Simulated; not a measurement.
# HgI2 (model structure): what the settings do to the optical spectrum

Aim: to see which settings the spectrum of HgI2 (model structure) depends on, and what each costs. The structure is a model built here, which may or may not match a known phase.

Main program and level: unnamed code; DFT, PBE, plane-wave PAW, default files, scalar-relativistic, independent-particle optical response without local fields.

Report form: the programs' logs are mostly left out.

**1. Starting point**

The cell holds 3 atoms: 1 Hg and 2 I. Cell: a = 4.240 Å, b = 4.240 Å, c = 30.469 Å, α = 90.0°, β = 90.0°, γ = 60.0°. All Cd replaced by Hg in a single layer of CdI2. Vacuum lies along c. The height across the vacuum is the one that the program set for its solve, not the one typed.

**2. Relaxation**

The structure was built or cut out here, so it is relaxed before any spectrum is computed.

This step: DFT, PBE, plane-wave PAW, default files, scalar-relativistic, relaxation.

input.yaml

```yaml
crystal:
  lattice:
    - [4.23954616, 0.0, 0.0]
    - [2.11977308, 3.67155468, 0.0]
    - [0.0, 0.0, 19.42214369]
  atoms:
    - { symbol: Hg, position: [0.0, 0.0, 0.49998599] }
    - { symbol: I, position: [0.66666667, 0.66666667, 0.41415565] }
    - { symbol: I, position: [0.33333333, 0.33333333, 0.58584435] }
  periodic: [true, true, false]
kpoints:
  mp_grid: { grid: [7, 7, 1] }
scf:
  occupations: { method: fermi_dirac, width: 0.05 }
hamiltonian:
  xc: pbe
  pseudopotentials: { kind: paw }
output:
  forces: true
  stress: true
relax:
  f_tol: 0.02
  max_steps: 50
  cell: {}
```

The run is started by

```sh
dft run input.yaml --threads 4 --pin off --max-ram 8192MiB --backend cpu --events-out ev --progress --plain --runs-dir out
```

It took 4.1 s on 4 threads of AMD EPYC 9R45, shared host; peak memory 0.91 GiB; 14 s of CPU time.

With the open boundary the program solves in a cell lengthened to 30.5 Å along the normal; volumes below are of that cell.

The steps of the relaxation:

| step | energy less that of the first step (eV) | largest force component (eV/Å) | volume (Å³) |
| --- | --- | --- | --- |
| 1 | 0.0000 | 0.6882 | 474.27 |
| 2 | -0.0777 | 0.3210 | 483.18 |
| 3 | -0.1124 | 0.0637 | 491.34 |
| 4 | -0.1183 | 0.0240 | 499.84 |
| 5 | -0.1193 | 0.0022 | 504.93 |
| 6* | -0.1202 | 0.0023 | 504.93 |

Relaxation steps marked * repeat the geometry before them on a plane-wave basis chosen anew for their cell, so energy and pressure can jump there.

Forces are held to the 12 operations that the run works with; a distortion that breaks them can't arise in this run.

| cell as run | before | after | change |
| --- | --- | --- | --- |
| a (Å) | 4.240 | 4.374 | +3.2 % |
| b (Å) | 4.240 | 4.374 | +3.2 % |

The atoms that moved most (Å, along periodic axes as changes of fractional coordinates times the final cell, across vacuum about the mean position):

| atom | dx | dy | dz | length |
| --- | --- | --- | --- | --- |
| I3 | 0.000 | 0.000 | 0.073 | 0.073 |
| I2 | 0.000 | 0.000 | -0.073 | 0.073 |

The relaxed structure:

```xyz
3
Lattice="4.3744 0.0000 0.0000 2.1872 3.7884 0.0000 0.0000 0.0000 30.4691" Properties=species:S:1:pos:R:3
Hg    0.0000    0.0000    9.7110
I     4.3744    2.5256    7.9708
I     2.1872    1.2628   11.4512
```

The relaxation ends with a largest force component of 0.0023 eV/Å.

**3. Spectrum**

With the density converged, the vertical transitions are summed over the zone.

This step: DFT, PBE, plane-wave PAW, default files, scalar-relativistic, independent-particle optical response without local fields.

input.yaml

```yaml
crystal:
  lattice:
    - [4.3744154509, 0.0, 0.0]
    - [2.1872077255, 3.7883549072, 0.0]
    - [0.0, 0.0, 18.48]
  atoms:
    - { symbol: Hg, position: [0.0, 0.0, 0.5] }
    - { symbol: I, position: [0.6666666667, 0.6666666667, 0.405832942] }
    - { symbol: I, position: [0.3333333333, 0.3333333333, 0.594167058] }
kpoints:
  mp_grid: { grid: [7, 7, 1] }
scf:
  occupations: { method: fixed }
hamiltonian:
  xc: pbe
  pseudopotentials: { kind: paw }
output:
  optics:
    e_range: [0, 12]
    de: 0.05
    sigma: 0.05
    nscf_kmesh: { grid: [12, 12, 1] }
    bands: { spectra_wanted_up_to: 12 }
```

Run time: 13 s. Hardware: 4 threads; peak memory 1.3 GiB.

This step gave:

* static polarisability along x: 3.606 Å
* onset (0.5 % absorbance, or the direct gap if higher): 1.986 eV
* strongest absorbance peak: 3.002 eV
* peak absorbance: 23.11 %
* least direct gap on the mesh: 1.590 eV
* bands summed: 67
* spectra valid up to: 16.91 eV
* program's estimate of the k-sum error in Im epsilon: 0.12 %
* electrons in the f-sum: 21.19

The absorbance of the free sheet, E ∥ x or y has structure finer than the step of the table below, so its rows give means over 0.5 eV, whole bins alone (the curve runs from 0 to 12 eV). Peaks (eV: height): 3.00: 23.1, 5.20: 21.8, 6.40: 19.4, 6.60: 16.5, 7.05: 13.9, 8.40: 13.8, 10.10: 8.80.

Absorbance of the free sheet, E ∥ x or y against photon energy; means over each step:

photon energy (eV), absorbance of the free sheet, E ∥ x or y (%) and a bar:
```
      1.0        0.0 
      1.5        0.0 
      2.0        0.6 #
      2.5        5.0 ##########
      3.0       13.2 ###########################
      3.5        7.2 ##############
      4.0        6.7 #############
      4.5        3.1 ######
      5.0        9.9 ####################
      5.5        9.8 ####################
      6.0        8.1 ################
      6.5       14.9 ##############################
      7.0       10.8 ######################
      7.5        8.0 ################
      8.0        7.7 ###############
      8.5       11.6 #######################
      9.0        8.7 ##################
      9.5        7.0 ##############
     10.0        7.7 ################
     10.5        6.6 #############
     11.0        6.3 #############
     11.5        5.9 ############
```

**4. Functional r2SCAN**

r2SCAN is a meta-GGA; through the kinetic-energy density it tends to open gaps somewhat over a GGA.

This step: DFT, r2SCAN, plane-wave PAW, default files, scalar-relativistic, independent-particle optical response without local fields.

input.yaml: that of step 3 with these lines changed.

```diff
@@ -14,3 +14,3 @@
 hamiltonian:
-  xc: pbe
+  xc: r2scan
   pseudopotentials: { kind: paw }
```

It took 23 s on 4 threads; peak memory 1.7 GiB; 89 s of CPU time.

This step gave:

```
static polarisability along x                         : 3.108 Å
onset (0.5 % absorbance, or the direct gap if higher) : 2.337 eV
strongest absorbance peak                             : 5.759 eV
peak absorbance                                       : 24.54 %
least direct gap on the mesh                          : 1.851 eV
bands summed                                          : 65
spectra valid up to                                   : 17.41 eV
program's estimate of the k-sum error in Im epsilon   : 0.14 %
electrons in the f-sum                                : 21.71
```

The absorbance of the free sheet has structure finer than the step of the table below, so its rows give means over 0.5 eV, whole bins alone (the curve runs from 0 to 12 eV). Peaks (eV: height): base run 3.00: 23.1, 5.20: 21.8, 6.40: 19.4, 6.60: 16.5, 7.05: 13.9, 8.40: 13.8, 10.10: 8.80; functional r2SCAN 3.30: 23.7, 5.75: 24.4, 7.00: 20.5, 7.20: 16.3, 7.65: 16.3, 8.85: 14.3, 10.05: 9.60.

The runs together. Table of absorbance of the free sheet by photon energy; means over each step:

| photon energy (eV) | base run (%) | functional r2SCAN (%) |
| --- | --- | --- |
| 1.0 | 0 | 0 |
| 1.5 | 0.0242 | 0 |
| 2.0 | 0.641 | 0.139 |
| 2.5 | 4.97 | 1.82 |
| 3.0 | 13.2 | 7.75 |
| 3.5 | 7.18 | 12.5 |
| 4.0 | 6.67 | 6.86 |
| 4.5 | 3.07 | 5.46 |
| 5.0 | 9.86 | 1.63 |
| 5.5 | 9.81 | 6.59 |
| 6.0 | 8.09 | 12.7 |
| 6.5 | 14.9 | 8.47 |
| 7.0 | 10.8 | 14.5 |
| 7.5 | 8.04 | 11.9 |
| 8.0 | 7.70 | 8.88 |
| 8.5 | 11.6 | 7.66 |
| 9.0 | 8.71 | 11.8 |
| 9.5 | 6.97 | 9.33 |
| 10.0 | 7.72 | 7.27 |
| 10.5 | 6.64 | 7.20 |
| 11.0 | 6.29 | 6.97 |
| 11.5 | 5.92 | 6.71 |

The static polarisability goes from 3.61 to 3.11 Å, the least direct gap goes from 1.59 to 1.85 eV, the onset goes from 1.99 to 2.34 eV and the strongest peak, at 3.00 eV before, now lies at 5.76 eV (another peak of like height takes the lead), at 1.7 times the base run's time.

**5. Spin-orbit coupling**

Does spin-orbit coupling matter here? It needs spinor wave functions, so it costs several times more.

This step: DFT, PBE, plane-wave PAW, default files, with spin-orbit coupling, independent-particle optical response without local fields.

input.yaml: that of step 4 with these lines changed.

```diff
@@ -14,4 +14,7 @@
 hamiltonian:
-  xc: r2scan
-  pseudopotentials: { kind: paw }
+  xc: pbe
+  pseudopotentials: { kind: paw_fr }
+magnetization:
+  noncollinear: true
+  spin_orbit: true
 output:
```

Elapsed: 1.8 min, on 4 threads; peak memory 2.6 GiB; 5.8 min of CPU time.

This step gave:

* static polarisability along x: 3.761 Å
* onset (0.5 % absorbance, or the direct gap if higher): 1.887 eV
* strongest absorbance peak: 4.895 eV
* peak absorbance: 19.87 %
* least direct gap on the mesh: 1.434 eV
* bands summed: 135
* spectra valid up to: 16.80 eV
* program's estimate of the k-sum error in Im epsilon: 0.1 %
* electrons in the f-sum: 21.26

The absorbance of the free sheet has structure finer than the step of the table below, so its rows give means over 0.25 eV, whole bins alone (the curve runs from 0 to 12 eV). Peaks (eV: height): base run 3.000: 23.1, 5.200: 21.8, 6.400: 19.4, 6.600: 16.5, 7.050: 13.9, 8.400: 13.8, 10.100: 8.80; spin-orbit coupling 2.600: 11.7, 4.900: 19.8, 6.100: 16.3, 6.750: 15.4, 7.250: 13.5, 8.200: 11.3, 8.450: 13.0.

The runs together. Table of absorbance of the free sheet by photon energy; means over each step:

| photon energy (eV) | base run (%) | spin-orbit coupling (%) |
| --- | --- | --- |
| 1.25 | 0 | 1.9e-4 |
| 1.50 | 0.00602 | 0.0632 |
| 1.75 | 0.165 | 0.194 |
| 2.00 | 0.520 | 2.34 |
| 2.25 | 2.77 | 5.13 |
| 2.50 | 5.62 | 8.58 |
| 2.75 | 5.96 | 9.82 |
| 3.00 | 17.6 | 5.80 |
| 3.25 | 9.24 | 5.90 |
| 3.50 | 6.94 | 9.55 |
| 3.75 | 6.47 | 8.53 |
| 4.00 | 6.34 | 6.27 |
| 4.25 | 5.99 | 6.69 |
| 4.50 | 2.57 | 5.49 |
| 4.75 | 2.94 | 8.52 |
| 5.00 | 8.20 | 13.0 |
| 5.25 | 16.5 | 7.70 |
| 5.50 | 9.23 | 9.06 |
| 5.75 | 7.82 | 8.19 |
| 6.00 | 7.12 | 10.0 |
| 6.25 | 12.0 | 12.2 |
| 6.50 | 16.6 | 6.71 |
| 6.75 | 10.6 | 11.4 |
| 7.00 | 12.0 | 7.81 |
| 7.25 | 10.4 | 12.3 |
| 7.50 | 7.80 | 8.89 |
| 7.75 | 6.17 | 8.89 |
| 8.00 | 7.25 | 9.34 |
| 8.25 | 11.4 | 9.54 |
| 8.50 | 11.8 | 11.2 |
| 8.75 | 10.1 | 8.63 |
| 9.00 | 8.97 | 9.29 |
| 9.25 | 7.41 | 8.20 |
| 9.50 | 7.04 | 7.82 |
| 9.75 | 6.67 | 7.12 |
| 10.00 | 7.85 | 8.72 |
| 10.25 | 7.45 | 7.49 |
| 10.50 | 6.76 | 6.47 |
| 10.75 | 6.38 | 7.07 |
| 11.00 | 6.32 | 6.88 |
| 11.25 | 5.76 | 5.12 |
| 11.50 | 5.54 | 6.27 |
| 11.75 | 6.85 | 5.44 |

The static polarisability goes from 3.61 to 3.76 Å, the least direct gap goes from 1.59 to 1.43 eV, the onset goes from 1.99 to 1.89 eV and the strongest peak, at 3.00 eV before, now lies at 4.89 eV, at 7.9 times the base run's time.

**6. Another setting tried**

In this try the input is made faulty on purpose, to show what that does.

This step: DFT, PBE, plane-wave PAW, default files, scalar-relativistic, independent-particle optical response without local fields.

input.yaml, the sections that differ from step 5:

```yaml
scf:
  occupations: { method: fixed }
  max_iter: 60
hamiltonian:
  xc: pbe
  pseudopotentials: { kind: paw }
output:
  optics:
    e_range: [0, 12]
    de: 1.0
    sigma: 0.05
    nscf_kmesh: { grid: [12, 12, 1] }
    bands: { spectra_wanted_up_to: 12 }
# crystal, kpoints: as in step 5
# magnetization: removed
```

Elapsed: 13 s, on 4 threads; peak memory 1.3 GiB.

The run finished. A setting was moved off its sound value on purpose, so it serves as a test and not as the result.

The fault put into the input: rows far coarser than the lines (output.optics.de = 1.0).

The cure is to go back to the base run's input.

**7. Coarser mesh, 6×6×1**

The spectrum is a sum over the zone, so the mesh is the first thing to converge.

input.yaml: that of step 6 with these lines changed.

```diff
@@ -13,3 +13,2 @@
   occupations: { method: fixed }
-  max_iter: 60
 hamiltonian:
@@ -20,5 +19,5 @@
     e_range: [0, 12]
-    de: 1.0
+    de: 0.05
     sigma: 0.05
-    nscf_kmesh: { grid: [12, 12, 1] }
+    nscf_kmesh: { grid: [6, 6, 1] }
     bands: { spectra_wanted_up_to: 12 }
```

The job ended after 6.7 s (4 threads; peak memory 1.1 GiB).

This step gave:

- static polarisability along x: 3.607 Å
- onset (0.5 % absorbance, or the direct gap if higher): 1.986 eV
- strongest absorbance peak: 3.002 eV
- peak absorbance: 23.08 %
- least direct gap on the mesh: 1.590 eV
- bands summed: 67
- spectra valid up to: 16.93 eV
- program's estimate of the k-sum error in Im epsilon: 0.38 %
- electrons in the f-sum: 21.21

The absorbance of the free sheet has structure finer than the step of the table below, so its rows give means over 0.5 eV, whole bins alone (the curve runs from 0 to 12 eV). Peaks (eV: height): base run 3.00: 23.1, 5.20: 21.8, 6.40: 19.4, 6.60: 16.5, 7.05: 13.9, 8.40: 13.8, 10.10: 8.80; coarser mesh, 6×6×1 3.00: 23.1, 5.20: 21.8, 6.40: 19.4, 6.60: 16.5, 7.05: 13.9, 8.40: 13.8, 10.10: 8.78.

The runs together. The absorbance of the free sheet by photon energy; means over each step:

| photon energy (eV) | base run (%) | coarser mesh, 6×6×1 (%) |
| --- | --- | --- |
| 1.0 | 0 | 0 |
| 1.5 | 0.0242 | 0.0244 |
| 2.0 | 0.641 | 0.642 |
| 2.5 | 4.97 | 4.96 |
| 3.0 | 13.2 | 13.2 |
| 3.5 | 7.18 | 7.17 |
| 4.0 | 6.67 | 6.68 |
| 4.5 | 3.07 | 3.07 |
| 5.0 | 9.86 | 9.85 |
| 5.5 | 9.81 | 9.83 |
| 6.0 | 8.09 | 8.09 |
| 6.5 | 14.9 | 15.0 |
| 7.0 | 10.8 | 10.8 |
| 7.5 | 8.04 | 8.04 |
| 8.0 | 7.70 | 7.71 |
| 8.5 | 11.6 | 11.6 |
| 9.0 | 8.71 | 8.72 |
| 9.5 | 6.97 | 6.98 |
| 10.0 | 7.72 | 7.72 |
| 10.5 | 6.64 | 6.65 |
| 11.0 | 6.29 | 6.29 |
| 11.5 | 5.92 | 5.93 |

The static polarisability stays at 3.61 Å, the least direct gap stays at 1.59 eV, the onset stays at 1.99 eV and the strongest peak stays at 3.00 eV, in 50 % of the base run's time.

**8. Functional LDA**

The cell stays as it is, so only the potential changes with the functional.

This step: DFT, LDA, plane-wave PAW, default files, scalar-relativistic, independent-particle optical response without local fields.

input.yaml: that of step 7 with these lines changed.

```diff
@@ -14,3 +14,3 @@
 hamiltonian:
-  xc: pbe
+  xc: lda
   pseudopotentials: { kind: paw }
@@ -21,3 +21,3 @@
     sigma: 0.05
-    nscf_kmesh: { grid: [6, 6, 1] }
+    nscf_kmesh: { grid: [12, 12, 1] }
     bands: { spectra_wanted_up_to: 12 }
```

Wall time 13 s (4 threads); peak memory 1.4 GiB.

Read-outs, printed or worked out from the files:

```
static polarisability along x                         : 3.846 Å
onset (0.5 % absorbance, or the direct gap if higher) : 1.837 eV
strongest absorbance peak                             : 5.007 eV
peak absorbance                                       : 23.83 %
least direct gap on the mesh                          : 1.479 eV
spectra valid up to                                   : 16.98 eV
program's estimate of the k-sum error in Im epsilon   : 0.13 %
electrons in the f-sum                                : 21.29
```

The absorbance of the free sheet has structure finer than the step of the table below, so its rows give means over 0.5 eV, whole bins alone (the curve runs from 0 to 12 eV). Peaks (eV: height): base run 3.00: 23.1, 5.20: 21.8, 6.40: 19.4, 6.60: 16.5, 7.05: 13.9, 8.40: 13.8, 10.10: 8.80; functional LDA 2.90: 22.6, 4.20: 9.27, 5.00: 23.7, 6.35: 20.8, 6.55: 16.2, 6.95: 14.2, 8.20: 13.8.

The runs together. Absorbance of the free sheet against photon energy; means over each step:

| photon energy (eV) | base run (%) | functional LDA (%) |
| --- | --- | --- |
| 1.0 | 0 | 0 |
| 1.5 | 0.0242 | 0.0869 |
| 2.0 | 0.641 | 1.70 |
| 2.5 | 4.97 | 5.33 |
| 3.0 | 13.2 | 13.6 |
| 3.5 | 7.18 | 6.64 |
| 4.0 | 6.67 | 6.86 |
| 4.5 | 3.07 | 3.19 |
| 5.0 | 9.86 | 13.1 |
| 5.5 | 9.81 | 8.25 |
| 6.0 | 8.09 | 8.48 |
| 6.5 | 14.9 | 14.1 |
| 7.0 | 10.8 | 10.9 |
| 7.5 | 8.04 | 6.98 |
| 8.0 | 7.70 | 9.18 |
| 8.5 | 11.6 | 10.7 |
| 9.0 | 8.71 | 8.04 |
| 9.5 | 6.97 | 6.87 |
| 10.0 | 7.72 | 7.42 |
| 10.5 | 6.64 | 6.47 |
| 11.0 | 6.29 | 6.03 |
| 11.5 | 5.92 | 6.17 |

The static polarisability goes from 3.61 to 3.85 Å, the least direct gap goes from 1.59 to 1.48 eV, the onset goes from 1.99 to 1.84 eV and the strongest peak, at 3.00 eV before, now lies at 5.01 eV (another peak of like height takes the lead), at about the same cost.

**9. Runs side by side**

Missteps, static runs and runs along another axis are left out of this table.

Times are for 4 threads of AMD EPYC 9R45, shared host. Results by setting:

| no. | run | strongest absorbance peak (eV) | static polarisability along x (Å) | least direct gap on the mesh (eV) | onset (0.5 % absorbance, or the direct gap if higher) (eV) | time | memory (GiB) |
| --- | --- | --- | --- | --- | --- | --- | --- |
| 1 | spectrum | 3.002 | 3.606 | 1.590 | 1.986 | 13 s | 1.3 |
| 2 | functional r2SCAN | 5.759 | 3.108 | 1.851 | 2.337 | 23 s | 1.7 |
| 3 | spin-orbit coupling | 4.895 | 3.761 | 1.434 | 1.887 | 1.8 min | 2.6 |
| 4 | coarser mesh, 6×6×1 | 3.002 | 3.607 | 1.590 | 1.986 | 6.7 s | 1.1 |
| 5 | functional LDA | 5.007 | 3.846 | 1.479 | 1.837 | 13 s | 1.4 |

**10. What came out**

| Item | Value |
| --- | --- |
| static polarisability along x | 3.61 Å |
| onset (0.5 % absorbance, or the direct gap if higher) | 1.99 eV |
| strongest absorbance peak | 3.00 eV |
| peak absorbance | 23.1 % |

**Reading.** The static polarisability, missteps apart, moves most in “functional r2SCAN” (-14 %), “functional LDA” (+7 %) and “spin-orbit coupling” (+4 %). It changes by under 1 % in “coarser mesh, 6×6×1”. In the base run the highest peak of the absorbance is 23.1 % of normally incident light, at 3.00 eV (E ∥ x, up to 12 eV). Excitons and phonon-assisted transitions are missing, and so are local fields; PBE gaps are as a rule too small, which pulls the onset down and the polarisability up, while the missing spin-orbit coupling works the other way with such heavy atoms. In the base run ε includes the program's bounded estimate of what the bands above those summed add. Spin-orbit coupling is left out of the base run although heavy atoms are present. In the base run the cell is 18.5 Å high, and the in-plane polarisability is (ε − 1) times that height over 4π; a run in another cell uses its own height.

[Logs are printed without paths, hosts, clocks, repeated set-up lines and the standing remarks that a program may print on its own settings, such as how far it seeks lower states.]

[Hosts, paths, dates, database ids (printed as entryN), source tags and the programs' standing remarks are cut or masked in the printed files.]
